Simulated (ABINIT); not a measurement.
# Beyond one shot: LiCl (Fm-3m), part 2 of 3

Wanted: G0W0 and self-consistent gaps of LiCl (Fm-3m), with the cost of the cycles.

ABINIT 10.8.3; LDA and many-body steps on it, plane waves. Known limits of the many-body steps: not at the basis limit; coarse k mesh.

So far. Step 4 (G0W0): The gap on the mesh goes from 5.99 eV to 8.81 eV, a correction of +2.83 eV. Step 5 (QSGW, cycle 1): Against G0W0 in ABINIT (4×4×4 mesh, 44 bands, screening to 108.8 eV, Godby-Needs plasmon pole), the gap moves by +0.485 eV.

The database entry behind the starting cell differs from later determinations by our own check (0.1 to 0.3 % short, probably kX units), so it need not match the best structure at ambient conditions.

**6. Screening, 4×4×4 mesh, 44 bands, screening to 108.8 eV**

This step: RPA screening on LDA, plane waves, norm-conserving pseudopotentials.

run.abi reads:

```
acell 3*1.0 Angstrom
rprim 
  0.000000000000 2.564770000000 2.564770000000
  2.564770000000 0.000000000000 2.564770000000
  2.564770000000 2.564770000000 0.000000000000
ntypat 2
znucl 3 17
natom 2
typat 1 2
xred 
  0.000000000000 0.000000000000 0.000000000000
  0.500000000000 0.500000000000 0.500000000000
pp_dirpath "pseudos"
pseudos "Li.upf, Cl.upf"
ecut 33
ngkpt 4 4 4
nshiftk 1
shiftk 0 0 0
kptopt 1
chksymbreak 0
istwfk *1
occopt 1
irdwfk 1
optdriver 3
nband 44
ecuteps 4
inclvkb 2
awtr 1
symchi 1
gwcalctyp 28
mbpt_sciss 3.588 eV
nqptdm 1
qptdm 
  0 0 0
indata_prefix "in"
outdata_prefix "out"
tmpdata_prefix "tmp"
```

Started as:

```console
$ OMP_NUM_THREADS=1 mpirun -n 4 abinit run.abi > log
```

Log:

```text
.Version 10.8.3 of ABINIT. v10.8.2 released Aug 2026.

 Symmetries : space group Fm -3 m (#225); Bravais cF (face-center cubic)
[... echo of the input left out ...]
== DATASET  1 ==================================================================
-   mpi_nproc: 4, omp_nthreads: 1 (-1 if OMP is not activated)

--- !DatasetInfo
iteration_state: {dtset: 1, }
dimensions: {natom: 2, nkpt: 8, mband: 44, nsppol: 1, nspinor: 1, nspden: 1, mpw: 2085, }
cutoff_energies: {ecut:  33.0, pawecutdg:  -1.0, }
electrons: {nelect:   1.00000000E+01, charge:   0.00000000E+00, occopt:   1.00000000E+00, tsmear:   1.00000000E-02, }

 SCREENING: Calculation of the susceptibility and dielectric matrices

 Based on a program developped by R.W. Godby, V. Olevano, G. Onida, and L. Reining.
 Incorporated in ABINIT by V. Olevano, G.-M. Rignanese, and M. Torrent.
.Using double precision arithmetic ; gwpc =  8

[... cell and pseudopotentials left out ...]
--------------------------------------------------------------------------------

 ==== K-mesh for the wavefunctions ====
 Number of points in the irreducible wedge :     8
[... list of points left out ...]
 Together with 48 symmetry operations and time-reversal symmetry
 yields    64 points in the full Brillouin Zone.

 ==== Q-mesh for the screening function ====
 Number of points in the irreducible wedge :     8
[... list of points left out ...]
 Together with 48 symmetry operations and time-reversal symmetry
 yields    64 points in the full Brillouin Zone.

 setmesh: FFT mesh size selected  =    24x   24x   24
          total number of points  =        13824

 vcoul_init : cutoff-mode = AUXILIARY_FUNCTION
 q-points for optical limit:   1
     1)      0.000010    0.000020    0.000030

 Dielectric matrix will be calculated only for some
 selected q points provided by the user through the input variables
 nqptdm and qptdm

- screening: taking advantage of time-reversal symmetry
- Maximum band index for partially occupied states nbvw = 5
- Remaining bands to be divided among processors   nbcw = 39
- Number of bands treated by each node ~9

 rdqps: reading QP wavefunctions of the previous step
        looking for file in_QPS
 file not found, 1st iteration initialized with KS eigenelements

 screening : performing a first self-consistency
 update of the energies in W by a scissor operator
 applying a scissor operator of [eV] :   3.588

 Number of electrons calculated from density =   10.0000; Expected =   10.0000
 average of density, n =  0.043917
 r_s =    1.7583
 omega_plasma =   20.2148 [eV]

 calculating chi0 at frequencies [eV] :
  1    0.000000E+00    0.000000E+00
  2    0.000000E+00    2.021481E+01

--------------------------------------------------------------------------------
  q-point number  1        q = ( 0.000000, 0.000000, 0.000000) [r.l.u.]
--------------------------------------------------------------------------------
[... chi0 elements left out ...]
 For q-point:  0.000010 0.000020 0.000030
  dielectric constant =   2.4967
  dielectric constant without local fields =   2.8254

  Average fulfillment of the sum rule on Im[epsilon] for q-point    1 :     69.86  [%]
[... wings left out ...]
== END DATASET(S) ==============================================================
================================================================================

 -outvars: echo values of variables after computation  --------
           etotal      0.0000000000E+00
            nband          44
             nkpt           8
          spgroup         225
 [... the other variables as echoed above ...]

 Calculation completed.
```

Run time: 2.1 s. Hardware: 4 MPI ranks of Intel Xeon Platinum 8488C (Sapphire Rapids), shared host; peak memory 0.11 GiB.

This step gave:

- ε∞ with local fields, on this mesh, along the program's q direction: 2.497
- the same without local fields: 2.825
- plasma frequency: 20.21 eV
- plane waves in the screening matrix: 89

This screening uses the functional's bands under a rigid shift, the mean opening of the cycle before.

**7. Screening, 4×4×4 mesh, 44 bands, screening to 108.8 eV**

This step: RPA screening on LDA from quasiparticle energies and orbitals, plane waves, norm-conserving pseudopotentials.

run.abi: that of step 6 with these lines changed.

```diff
@@ -29,7 +29,13 @@
 symchi 1
+irdqps 1
 gwcalctyp 28
-mbpt_sciss 3.588 eV
-nqptdm 1
+nqptdm 7
 qptdm 
-  0 0 0
+  0.2500000000 0.0000000000 0.0000000000
+  0.5000000000 0.0000000000 0.0000000000
+  0.2500000000 0.2500000000 0.0000000000
+  0.5000000000 0.2500000000 0.0000000000
+  -0.2500000000 0.2500000000 0.0000000000
+  0.5000000000 0.5000000000 0.0000000000
+  -0.2500000000 0.5000000000 0.2500000000
 indata_prefix "in"
```

mrgscr.stdin reads:

```
2
merged
q0_SCR
out_SCR
1
```

Started as:

```console
$ OMP_NUM_THREADS=1 mpirun -n 4 abinit run.abi > log; mrgscr < mrgscr.stdin
```

Log:

```text
.Version 10.8.3 of ABINIT. v10.8.2 released Aug 2026.

 Symmetries : space group Fm -3 m (#225); Bravais cF (face-center cubic)
[... echo of the input left out ...]
== DATASET  1 ==================================================================
-   mpi_nproc: 4, omp_nthreads: 1 (-1 if OMP is not activated)

--- !DatasetInfo
iteration_state: {dtset: 1, }
dimensions: {natom: 2, nkpt: 8, mband: 44, nsppol: 1, nspinor: 1, nspden: 1, mpw: 2085, }
cutoff_energies: {ecut:  33.0, pawecutdg:  -1.0, }
[...]
q-point number  1        q = ( 0.250000, 0.000000, 0.000000) [r.l.u.]
--------------------------------------------------------------------------------
[... chi0 elements left out ...]
  Average fulfillment of the sum rule on Im[epsilon] for q-point    2 :     94.89  [%]

--------------------------------------------------------------------------------
  q-point number  2        q = ( 0.500000, 0.000000, 0.000000) [r.l.u.]
--------------------------------------------------------------------------------
[... chi0 elements left out ...]
  Average fulfillment of the sum rule on Im[epsilon] for q-point    3 :     84.39  [%]

 [... 5 further q-points ...]
```

Wall time 3.7 s (4 MPI ranks); peak memory 0.41 GiB.

This step gave:

```yaml
plasma_frequency: 20.21 eV
plane_waves_in_the_screening_matrix: 89
```

This screening reads the quasiparticle levels of the cycle before.

**8. QSGW, cycle 2**

The corrected levels of the last cycle go back in.

This step: QSGW on LDA, plane waves, norm-conserving pseudopotentials.

run.abi: that of step 7 with these lines changed.

```diff
@@ -23,12 +23,10 @@
 irdwfk 1
-optdriver 3
+optdriver 4
 nband 44
-ecuteps 4
-inclvkb 2
-awtr 1
-symchi 1
-irdqps 1
 gwcalctyp 28
-nqptdm 7
-qptdm 
+ecutsigx 33
+symsigma 0
+nkptgw 8
+kptgw 
+  0.0000000000 0.0000000000 0.0000000000
   0.2500000000 0.0000000000 0.0000000000
@@ -40,2 +38,16 @@
   -0.2500000000 0.5000000000 0.2500000000
+bdgw 
+  1 27
+  1 27
+  1 27
+  1 27
+  1 27
+  1 27
+  1 27
+  1 27
+ecuteps 4
+irdscr 1
+ppmodel 1
+irdqps 1
+rhoqpmix 0.3
 indata_prefix "in"
```

Started as:

```console
$ OMP_NUM_THREADS=1 mpirun -n 4 abinit run.abi > log
```

Log:

```text
.Version 10.8.3 of ABINIT. v10.8.2 released Aug 2026.

 Symmetries : space group Fm -3 m (#225); Bravais cF (face-center cubic)
[... echo of the input left out ...]
== DATASET  1 ==================================================================
-   mpi_nproc: 4, omp_nthreads: 1 (-1 if OMP is not activated)

--- !DatasetInfo
iteration_state: {dtset: 1, }
dimensions: {natom: 2, nkpt: 8, mband: 44, nsppol: 1, nspinor: 1, nspden: 1, mpw: 2085, }
cutoff_energies: {ecut:  33.0, pawecutdg:  -1.0, }
[...]
.  kptgw no:  3; Maximum DeltaE = (   3.265  -0.042) for band index: 21
[...]
.  kptgw no:  7; Maximum DeltaE = (  -3.201  -1.710) for band index: 27
.  kptgw no:  8; Maximum DeltaE = (  -3.377  -2.792) for band index: 25

== END DATASET(S) ==============================================================
================================================================================

 -outvars: echo values of variables after computation  --------
           etotal      0.0000000000E+00
            nband          44
             nkpt           8
          spgroup         225
 [... the other variables as echoed above ...]

 Calculation completed.
```

Wall time 59 s (4 MPI ranks); peak memory 1.1 GiB.

This step gave:

* quasiparticle gap on the mesh: 10.05 eV
* gap of the density functional on the mesh: 5.989 eV
* k of the valence top: 0, 0, 0
* k of the conduction bottom: 0, 0, 0
* least direct quasiparticle gap on the computed points: 10.05 eV

Against the cycle before, the gap moves by +0.755 eV.

**9. Screening, 4×4×4 mesh, 44 bands, screening to 108.8 eV**

This step: RPA screening on LDA, plane waves, norm-conserving pseudopotentials.

run.abi reads:

```
acell 3*1.0 Angstrom
rprim 
  0.000000000000 2.564770000000 2.564770000000
  2.564770000000 0.000000000000 2.564770000000
  2.564770000000 2.564770000000 0.000000000000
ntypat 2
znucl 3 17
natom 2
typat 1 2
xred 
  0.000000000000 0.000000000000 0.000000000000
  0.500000000000 0.500000000000 0.500000000000
pp_dirpath "pseudos"
pseudos "Li.upf, Cl.upf"
ecut 33
ngkpt 4 4 4
nshiftk 1
shiftk 0 0 0
kptopt 1
chksymbreak 0
istwfk *1
occopt 1
irdwfk 1
optdriver 3
nband 44
ecuteps 4
inclvkb 2
awtr 1
symchi 1
gwcalctyp 28
mbpt_sciss 4.215 eV
nqptdm 1
qptdm 
  0 0 0
indata_prefix "in"
outdata_prefix "out"
tmpdata_prefix "tmp"
```

Log:

```text
.Version 10.8.3 of ABINIT. v10.8.2 released Aug 2026.

 Symmetries : space group Fm -3 m (#225); Bravais cF (face-center cubic)
[... echo of the input left out ...]
== DATASET  1 ==================================================================
-   mpi_nproc: 4, omp_nthreads: 1 (-1 if OMP is not activated)

--- !DatasetInfo
iteration_state: {dtset: 1, }
dimensions: {natom: 2, nkpt: 8, mband: 44, nsppol: 1, nspinor: 1, nspden: 1, mpw: 2085, }
cutoff_energies: {ecut:  33.0, pawecutdg:  -1.0, }
[...]
[... chi0 elements left out ...]
 For q-point:  0.000010 0.000020 0.000030
  dielectric constant =   2.4354
  dielectric constant without local fields =   2.7431

  Average fulfillment of the sum rule on Im[epsilon] for q-point    1 :     71.16  [%]
[... wings left out ...]
== END DATASET(S) ==============================================================
================================================================================

 -outvars: echo values of variables after computation  --------
           etotal      0.0000000000E+00
            nband          44
             nkpt           8
          spgroup         225
 [... the other variables as echoed above ...]

 Calculation completed.
```

Run time: 2 s. Hardware: 4 MPI ranks; peak memory 0.11 GiB; 7.4 s of CPU time.

Numbers from this step:

- ε∞ with local fields, on this mesh, along the program's q direction: 2.435
- the same without local fields: 2.743
- plasma frequency: 20.21 eV
- plane waves in the screening matrix: 89

This screening uses the functional's bands under a rigid shift, the mean opening of the cycle before.

**10. Screening, 4×4×4 mesh, 44 bands, screening to 108.8 eV**

This step: RPA screening on LDA from quasiparticle energies and orbitals, plane waves, norm-conserving pseudopotentials.

run.abi: that of step 9 with these lines changed.

```diff
@@ -29,7 +29,13 @@
 symchi 1
+irdqps 1
 gwcalctyp 28
-mbpt_sciss 4.215 eV
-nqptdm 1
+nqptdm 7
 qptdm 
-  0 0 0
+  0.2500000000 0.0000000000 0.0000000000
+  0.5000000000 0.0000000000 0.0000000000
+  0.2500000000 0.2500000000 0.0000000000
+  0.5000000000 0.2500000000 0.0000000000
+  -0.2500000000 0.2500000000 0.0000000000
+  0.5000000000 0.5000000000 0.0000000000
+  -0.2500000000 0.5000000000 0.2500000000
 indata_prefix "in"
```

mrgscr.stdin is that of step 7.

Started as:

```console
$ OMP_NUM_THREADS=1 mpirun -n 4 abinit run.abi > log; mrgscr < mrgscr.stdin
```

Log:

```text
.Version 10.8.3 of ABINIT. v10.8.2 released Aug 2026.

 Symmetries : space group Fm -3 m (#225); Bravais cF (face-center cubic)
[... echo of the input left out ...]
== DATASET  1 ==================================================================
-   mpi_nproc: 4, omp_nthreads: 1 (-1 if OMP is not activated)

--- !DatasetInfo
iteration_state: {dtset: 1, }
dimensions: {natom: 2, nkpt: 8, mband: 44, nsppol: 1, nspinor: 1, nspden: 1, mpw: 2085, }
cutoff_energies: {ecut:  33.0, pawecutdg:  -1.0, }
[...]
q-point number  1        q = ( 0.250000, 0.000000, 0.000000) [r.l.u.]
--------------------------------------------------------------------------------
[... chi0 elements left out ...]
  Average fulfillment of the sum rule on Im[epsilon] for q-point    2 :     96.31  [%]

--------------------------------------------------------------------------------
  q-point number  2        q = ( 0.500000, 0.000000, 0.000000) [r.l.u.]
--------------------------------------------------------------------------------
[... chi0 elements left out ...]
  Average fulfillment of the sum rule on Im[epsilon] for q-point    3 :     86.45  [%]

 [... 5 further q-points ...]
```

Elapsed: 3.8 s, on 4 MPI ranks; peak memory 0.41 GiB; 14 s of CPU time.

This step gave:

```yaml
plasma_frequency: 20.21 eV
plane_waves_in_the_screening_matrix: 89
```

This screening reads the quasiparticle levels of the cycle before.

**11. QSGW, cycle 3**

This step: QSGW on LDA, plane waves, norm-conserving pseudopotentials.

run.abi: that of step 10 with these lines changed.

```diff
@@ -23,12 +23,10 @@
 irdwfk 1
-optdriver 3
+optdriver 4
 nband 44
-ecuteps 4
-inclvkb 2
-awtr 1
-symchi 1
-irdqps 1
 gwcalctyp 28
-nqptdm 7
-qptdm 
+ecutsigx 33
+symsigma 0
+nkptgw 8
+kptgw 
+  0.0000000000 0.0000000000 0.0000000000
   0.2500000000 0.0000000000 0.0000000000
@@ -40,2 +38,16 @@
   -0.2500000000 0.5000000000 0.2500000000
+bdgw 
+  1 27
+  1 27
+  1 27
+  1 27
+  1 27
+  1 27
+  1 27
+  1 27
+ecuteps 4
+irdscr 1
+ppmodel 1
+irdqps 1
+rhoqpmix 0.3
 indata_prefix "in"
```

Started as:

```console
$ OMP_NUM_THREADS=1 mpirun -n 4 abinit run.abi > log
```

Log:

```text
.Version 10.8.3 of ABINIT. v10.8.2 released Aug 2026.

 Symmetries : space group Fm -3 m (#225); Bravais cF (face-center cubic)
[... echo of the input left out ...]
== DATASET  1 ==================================================================
-   mpi_nproc: 4, omp_nthreads: 1 (-1 if OMP is not activated)

--- !DatasetInfo
iteration_state: {dtset: 1, }
dimensions: {natom: 2, nkpt: 8, mband: 44, nsppol: 1, nspinor: 1, nspden: 1, mpw: 2085, }
cutoff_energies: {ecut:  33.0, pawecutdg:  -1.0, }
[...]
.  kptgw no:  3; Maximum DeltaE = (   0.973  -2.994) for band index: 27
[...]
.  kptgw no:  7; Maximum DeltaE = (  -0.248  -2.314) for band index: 27
.  kptgw no:  8; Maximum DeltaE = (   2.134   0.050) for band index: 24

== END DATASET(S) ==============================================================
================================================================================

 -outvars: echo values of variables after computation  --------
           etotal      0.0000000000E+00
            nband          44
             nkpt           8
          spgroup         225
 [... the other variables as echoed above ...]

 Calculation completed.
```

Wall time 59 s (4 MPI ranks); peak memory 1.1 GiB; 3.9 min of CPU time.

This step gave:

```yaml
quasiparticle_gap_on_the_mesh: 10.19 eV
gap_of_the_density_functional_on_the_mesh: 5.989 eV
k_of_the_valence_top: 0, 0, 0
k_of_the_conduction_bottom: 0, 0, 0
least_direct_quasiparticle_gap_on_the_computed_points: 10.19 eV
```

Against the cycle before, the gap moves by +0.137 eV.

**12. Screening, 4×4×4 mesh, 44 bands, screening to 108.8 eV**

This step: RPA screening on LDA, plane waves, norm-conserving pseudopotentials.

run.abi reads:

```
acell 3*1.0 Angstrom
rprim 
  0.000000000000 2.564770000000 2.564770000000
  2.564770000000 0.000000000000 2.564770000000
  2.564770000000 2.564770000000 0.000000000000
ntypat 2
znucl 3 17
natom 2
typat 1 2
xred 
  0.000000000000 0.000000000000 0.000000000000
  0.500000000000 0.500000000000 0.500000000000
pp_dirpath "pseudos"
pseudos "Li.upf, Cl.upf"
ecut 33
ngkpt 4 4 4
nshiftk 1
shiftk 0 0 0
kptopt 1
chksymbreak 0
istwfk *1
occopt 1
irdwfk 1
optdriver 3
nband 44
ecuteps 4
inclvkb 2
awtr 1
symchi 1
gwcalctyp 28
mbpt_sciss 4.455 eV
nqptdm 1
qptdm 
  0 0 0
indata_prefix "in"
outdata_prefix "out"
tmpdata_prefix "tmp"
```

Log:

```text
.Version 10.8.3 of ABINIT. v10.8.2 released Aug 2026.

 Symmetries : space group Fm -3 m (#225); Bravais cF (face-center cubic)
[... echo of the input left out ...]
== DATASET  1 ==================================================================
-   mpi_nproc: 4, omp_nthreads: 1 (-1 if OMP is not activated)

--- !DatasetInfo
iteration_state: {dtset: 1, }
dimensions: {natom: 2, nkpt: 8, mband: 44, nsppol: 1, nspinor: 1, nspden: 1, mpw: 2085, }
cutoff_energies: {ecut:  33.0, pawecutdg:  -1.0, }
[...]
[... chi0 elements left out ...]
 For q-point:  0.000010 0.000020 0.000030
  dielectric constant =   2.4133
  dielectric constant without local fields =   2.7135

  Average fulfillment of the sum rule on Im[epsilon] for q-point    1 :     71.66  [%]
[... wings left out ...]
== END DATASET(S) ==============================================================
================================================================================

 -outvars: echo values of variables after computation  --------
           etotal      0.0000000000E+00
            nband          44
             nkpt           8
          spgroup         225
 [... the other variables as echoed above ...]

 Calculation completed.
```

The job ended after 2 s (4 MPI ranks; peak memory 0.11 GiB; 7.3 s of CPU time).

Numbers from this step:

```
ε∞ with local fields, on this mesh, along the program's q direction : 2.413
the same without local fields                                       : 2.713
plasma frequency                                                    : 20.21 eV
plane waves in the screening matrix                                 : 89
```

This screening uses the functional's bands under a rigid shift, the mean opening of the cycle before.

**13. Screening, 4×4×4 mesh, 44 bands, screening to 108.8 eV**

This step: RPA screening on LDA from quasiparticle energies and orbitals, plane waves, norm-conserving pseudopotentials.

run.abi: that of step 12 with these lines changed.

```diff
@@ -29,7 +29,13 @@
 symchi 1
+irdqps 1
 gwcalctyp 28
-mbpt_sciss 4.455 eV
-nqptdm 1
+nqptdm 7
 qptdm 
-  0 0 0
+  0.2500000000 0.0000000000 0.0000000000
+  0.5000000000 0.0000000000 0.0000000000
+  0.2500000000 0.2500000000 0.0000000000
+  0.5000000000 0.2500000000 0.0000000000
+  -0.2500000000 0.2500000000 0.0000000000
+  0.5000000000 0.5000000000 0.0000000000
+  -0.2500000000 0.5000000000 0.2500000000
 indata_prefix "in"
```

mrgscr.stdin is that of step 10.

Started as:

```console
$ OMP_NUM_THREADS=1 mpirun -n 4 abinit run.abi > log; mrgscr < mrgscr.stdin
```

Log:

```text
.Version 10.8.3 of ABINIT. v10.8.2 released Aug 2026.

 Symmetries : space group Fm -3 m (#225); Bravais cF (face-center cubic)
[... echo of the input left out ...]
== DATASET  1 ==================================================================
-   mpi_nproc: 4, omp_nthreads: 1 (-1 if OMP is not activated)

--- !DatasetInfo
iteration_state: {dtset: 1, }
dimensions: {natom: 2, nkpt: 8, mband: 44, nsppol: 1, nspinor: 1, nspden: 1, mpw: 2085, }
cutoff_energies: {ecut:  33.0, pawecutdg:  -1.0, }
[...]
q-point number  1        q = ( 0.250000, 0.000000, 0.000000) [r.l.u.]
--------------------------------------------------------------------------------
[... chi0 elements left out ...]
  Average fulfillment of the sum rule on Im[epsilon] for q-point    2 :     96.80  [%]

--------------------------------------------------------------------------------
  q-point number  2        q = ( 0.500000, 0.000000, 0.000000) [r.l.u.]
--------------------------------------------------------------------------------
[... chi0 elements left out ...]
  Average fulfillment of the sum rule on Im[epsilon] for q-point    3 :     86.84  [%]

 [... 5 further q-points ...]
```

Elapsed: 3.9 s, on 4 MPI ranks; peak memory 0.41 GiB; 15 s of CPU time.

This step gave:

```yaml
plasma_frequency: 20.21 eV
plane_waves_in_the_screening_matrix: 89
```

This screening reads the quasiparticle levels of the cycle before.

[end of part 2 of 3]

[Paths, hosts, dates, memory and timing lines, banners, echoed tables and standing remarks are left out of the program output.]

[Logs are printed without paths, hosts, clocks, repeated set-up lines and the standing remarks that a program may print on its own settings, such as how far it seeks lower states.]

[Runs of the session that timed out or met a known fault of the program may be left out.]

[Hosts, paths, dates, database ids (printed as entryN), source tags and the programs' standing remarks are cut or masked in the printed files.]

[G0W0 gaps are taken among the corrected bands and points alone; a level outside them can change the order at an edge.]

[Where the unnamed code stands beside ABINIT at settings called matched, ABINIT's density can come from a denser mesh and the files from another edition; pairs whose starting gaps differed by over 0.03 eV were left out, so agreement reads better than it is.]
